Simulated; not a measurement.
# How fast states decay through Bi2Te2S, part 2 of 2

Wanted: the complex bands of Bi2Te2S across its gap.

PBE DFT, plane waves, PAW files (the session's first sound run).

So far, gap on path (eV): step 2 (the bulk crystal and its band edges) 0.745; step 5 (band edges under strain, strain -0.01) 0.793; step 7 (band edges under strain, strain 0.01) 0.698.

## 8. Complex bands under strain, strain 0.01

This step: PBE DFT, plane waves, PAW files; complex bands by layer matching along the plane's normal.

The input, input.yaml:

```yaml
crystal:
  lattice:
    - [4.3599783454, 0.0, 0.0]
    - [2.1799891727, 3.7758520071, 0.0]
    - [2.1799891727, 1.2586173357, 10.0561645489]
  atoms:
    - { symbol: Bi, position: [0.599054, 0.599054, 0.202838] }
    - { symbol: Bi, position: [0.406365, 0.406365, 0.780905] }
    - { symbol: Te, position: [0.004634, 0.004634, 0.986098] }
    - { symbol: Te, position: [0.20698, 0.20698, 0.37906] }
    - { symbol: S, position: [0.782966, 0.782966, 0.651102] }
kpoints:
  mp_grid: { grid: [6, 6, 6] }
scf:
  occupations: { method: fixed }
hamiltonian:
  xc: pbe
output:
  eigenvalues: true
  transmission:
    leads: [[0, 0]]
    kpoints: [[0.0, 0.0], [0.0, 0.0729]]
    e_range: [-1.0, 1.7]
    de: 0.05
```

Started as:

```bash
$ dft run input.yaml --threads 2 --pin off --max-ram 4096MiB --backend cpu --events-out ev --progress --plain --runs-dir out
```

Wall time 90 s (2 threads of Arm Neoverse N1, shared host); peak memory 0.52 GiB; 1.7 min of CPU time.

Numbers from this step:

* level to which the leads are filled: 0.3895 eV from the Fermi level
* decay constant at the filling level, zone centre: 0.2228 Å⁻¹
* decay constant at the filling level, slowest listed point: 0.1875 Å⁻¹

K parallel (0, 0); values up to 1.5 1/Å, a degenerate pair printed once or twice; energies at which all values exceed this have no row. Im kz of the slowest decaying states against energy, zero at the highest filled level on the SCF mesh:

```tsv
energy (eV)	decay 1 (Å⁻¹)	decay 2 (Å⁻¹)	decay 3 (Å⁻¹)	decay 4 (Å⁻¹)
-1.00	0.0425	0.255	0.775	0.825
-0.85	0.201	0.282	0.743	0.821
-0.75	0.202	0.295	0.719	0.817
-0.60	0.147	0.310	0.678	0.811
-0.45	0.322	0.628	0.804	0.958
-0.30	0.176	0.335	0.559	0.796
-0.20	0.223	0.351	0.489	0.791
-0.05	0.225	0.260	0.433	0.783
0.00	0.00746	0.268	0.469	0.780
0.10	0.223	0.279	0.517	0.774
0.20	0.238	0.285	0.545	0.768
0.35	0.230	0.288	0.569	0.759
0.50	0.203	0.284	0.582	0.750
0.60	0.173	0.277	0.587	0.743
0.75	0.0774	0.262	0.592	0.733
0.90	0.240	0.593	0.722	0.903
1.00	0.0815	0.219	0.593	0.715
1.15	0.166	0.178	0.591	0.703
1.30	0.107	0.201	0.588	0.692
1.45	0.219	0.584	0.679	0.870
1.55	0.224	0.581	0.671	0.863
1.70	0.0518	0.224	0.576	0.658
```

K parallel (0, 0.0729); values up to 1.5 1/Å, a degenerate pair printed once or twice; energies at which all values exceed this have no row. Table of Im kz of the slowest decaying states by energy, zero at the highest filled level on the SCF mesh:

```tsv
energy (eV)	decay 1 (Å⁻¹)	decay 2 (Å⁻¹)	decay 3 (Å⁻¹)	decay 4 (Å⁻¹)
-1.00	0.178	0.250	0.774	0.915
-0.85	0.109	0.212	0.258	0.751
-0.75	0.114	0.205	0.247	0.734
-0.60	0.151	0.211	0.709	0.905
-0.45	0.171	0.244	0.688	0.908
-0.30	0.121	0.163	0.318	0.670
-0.20	0.0477	0.214	0.343	0.661
-0.05	0.255	0.360	0.651	0.858
0.00	0.264	0.361	0.648	0.853
0.10	0.0527	0.277	0.360	0.643
0.20	0.124	0.285	0.352	0.639
0.35	0.175	0.290	0.330	0.635
0.50	0.213	0.288	0.289	0.630
0.60	0.232	0.255	0.283	0.628
0.75	0.196	0.248	0.271	0.624
0.90	0.135	0.228	0.252	0.619
1.00	0.206	0.235	0.616	0.751
1.15	0.147	0.201	0.611	0.737
1.30	0.0871	0.149	0.158	0.606
1.45	0.176	0.600	0.707	0.886
1.55	0.183	0.596	0.696	0.881
1.70	0.0895	0.193	0.589	0.681
```

At the listed wavevectors the last open channel is at +0.05 eV and the next at +0.80 eV on the grid. At +0.40 eV, the grid energy nearest the filling level (the middle of the gap on the SCF mesh), the slowest state at the listed wavevectors decays with κ = 0.188 Å⁻¹, its amplitude falling by e over 5.3 Å; the first such run, plane (001), gave 0.177 Å⁻¹ over as many of its listed wavevectors.

## 9. The same cell, other settings

This step: PBE DFT, plane waves, PAW files; complex bands by layer matching along the plane's normal; changed: output.transmission.de = 0.5, output.transmission.e_range = [-2, 2], scf.max_iter = 75.

This run repeats an earlier one, its twin (the complex run, plane (001)), with three settings changed (output.transmission.e_range, output.transmission.de, scf.max_iter; files written aside). The setting was drawn as a possible misstep, on purpose. Where the input is shown as a difference, that is against the step before, not the twin.

input.yaml: that of step 8 with these lines changed.

```diff
@@ -2,5 +2,5 @@
   lattice:
-    - [4.3599783454, 0.0, 0.0]
-    - [2.1799891727, 3.7758520071, 0.0]
-    - [2.1799891727, 1.2586173357, 10.0561645489]
+    - [4.316810243, 0.0, 0.0]
+    - [2.1584051215, 3.7384673338, 0.0]
+    - [2.1584051215, 1.2461557779, 10.0561645489]
   atoms:
@@ -15,2 +15,3 @@
   occupations: { method: fixed }
+  max_iter: 75
 hamiltonian:
@@ -21,4 +22,4 @@
     leads: [[0, 0]]
-    kpoints: [[0.0, 0.0], [0.0, 0.0729]]
-    e_range: [-1.0, 1.7]
-    de: 0.05
+    kpoints: [[0.0, 0.0], [0.0, -0.0755], [0.5, 0.0]]
+    e_range: [-2, 2]
+    de: 0.5
```

Elapsed: 51 s, on 2 threads; peak memory 0.51 GiB.

Residual by cycle:

cycle, log10 residual and a bar from the least value:
```
        1       -1.7 ##############################
        2       -2.6 #########################
        3       -3.4 ####################
        4       -3.9 ##################
        5       -5.1 ###########
        6       -6.1 ######
        7       -7.2
```

The run finished. A setting was moved off its sound value on purpose, so it serves as a test and not as the result.

The fault put into the input: an energy step too wide for a conductance (output.transmission.de = 0.5 and output.transmission.e_range = [-2, 2]).

The two runs compared:

```tsv
quantity	this run	sound run	difference
decay constant at the filling level, zone centre (Å⁻¹)	0.21534	0.23079	-0.0154
decay constant at the filling level, slowest listed point (Å⁻¹)	0.1275	0.13	-0.00250
```

The two runs differ clearly in the decay constant at the filling level, zone centre: 0.215 Å⁻¹ against 0.231 Å⁻¹.

## 10. Outcome

```json
{
  "band gap": "0.745 eV",
  "least decay constant at mid-gap, normal to (001)": "0.13 Å⁻¹",
  "least decay constant on a mesh, normal to (001)": "0.130 Å⁻¹",
  "least decay constant, strain -0.01": "0.176 Å⁻¹",
  "least decay constant, strain +0.01": "0.188 Å⁻¹"
}
```

In words: With PBE, the slowest decay at the wavevectors tried is κ = 0.13 Å⁻¹, normal to (001). Through such a film the transmission near mid-gap falls as exp(−2κd), a factor of ten every 8.9 Å. A free electron under a barrier of half the gap would need a mass of 0.17 mₑ to decay at this rate. The slowest decay isn't at the zone centre. A semilocal functional narrows gaps, while spin-orbit coupling, left out here, narrows them in compounds of heavy elements, so the error in κ can go either way.

[Logs are printed without paths, hosts, clocks, repeated set-up lines and the standing remarks that a program may print on its own settings, such as how far it seeks lower states.]

[Hosts, paths, dates, database ids (printed as entryN), source tags and the programs' standing remarks are cut or masked in the printed files.]
